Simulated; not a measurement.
Entries from a set of simulations; values are calculated unless marked as measured.

```
! title: BaSi3Pt (I4mm): electron–phonon coupling and resistivity
! method: DFT PBEsol, scalar-relativistic, plane waves, PAW; PAW set soft_1
! program: unnamed code
! settings of one run: cutoff 420 eV, 8×8×8 k-mesh, Methfessel-Paxton occupations, smearing width 0.2 eV, 16×16×16 scattering mesh, 2×2×2 q-mesh, PAW set soft 1
! cost: 7 runs, 24 min in all on 8 threads of Arm Neoverse V2, shared host (the runs of this entry)
! notes: The program’s warnings: phonon interpolation lacks quadrupole term. No spin–orbit coupling, which matters for Pt. By the run’s own test, which takes the component that moves most, the resistivity at 300 K moves by 6 % between its two finest scattering meshes, so it is not converged. In the run quoted no mode is imaginary at the wavevectors of the 2×2×2 mesh; wavevectors off that mesh are interpolated. Only scattering by harmonic phonons counts; impurities, grain boundaries and thermal expansion are left out.
! run: PBEsol, q 2×2×2, k 8×8×8, scattering 16×16×16 (scattering mesh 16×16×16)
! coupling constant λ: 0.463
! log mean phonon energy ħω_log: 21.8 meV
! states at the Fermi level: 0.856 states/eV/spin/cell
! resistivity at 300 K: 19.8, 19.8, 33.2 μΩ cm (xx, yy, zz)
! Drude plasma energy: 4.98, 4.98, 3.76 eV (xx, yy, zz)
! resistivity times mean free path: 14.6, 14.6, 22.3 × 10⁻¹⁶ Ω m² (xx, yy, zz)
! Hall coefficient at 300 K: 20, 20, 51 (field along x, y, z) × 10⁻¹¹ m³/C
! change between its two finest scattering meshes: λ 8 %, resistivity at 300 K 6 %
! time of that run: 10 min
CELL_PARAMETERS angstrom
-2.19378 2.19378 4.97953
2.19378 -2.19378 4.97953
2.19378 2.19378 -4.97953
ATOMIC_POSITIONS crystal
Ba 0.60052 0.60052 0.00000
Si 0.99587 0.99587 0.00000
Si 0.35704 0.85704 0.50000
Si 0.85704 0.35704 0.50000
Pt 0.24832 0.24832 0.00000
```

[Logs are printed without paths, hosts, clocks, repeated set-up lines and the standing remarks that a program may print on its own settings, such as how far it seeks lower states.]

[Hosts, paths, dates, database ids (printed as entryN), source tags and the programs' standing remarks are cut or masked in the printed files.]
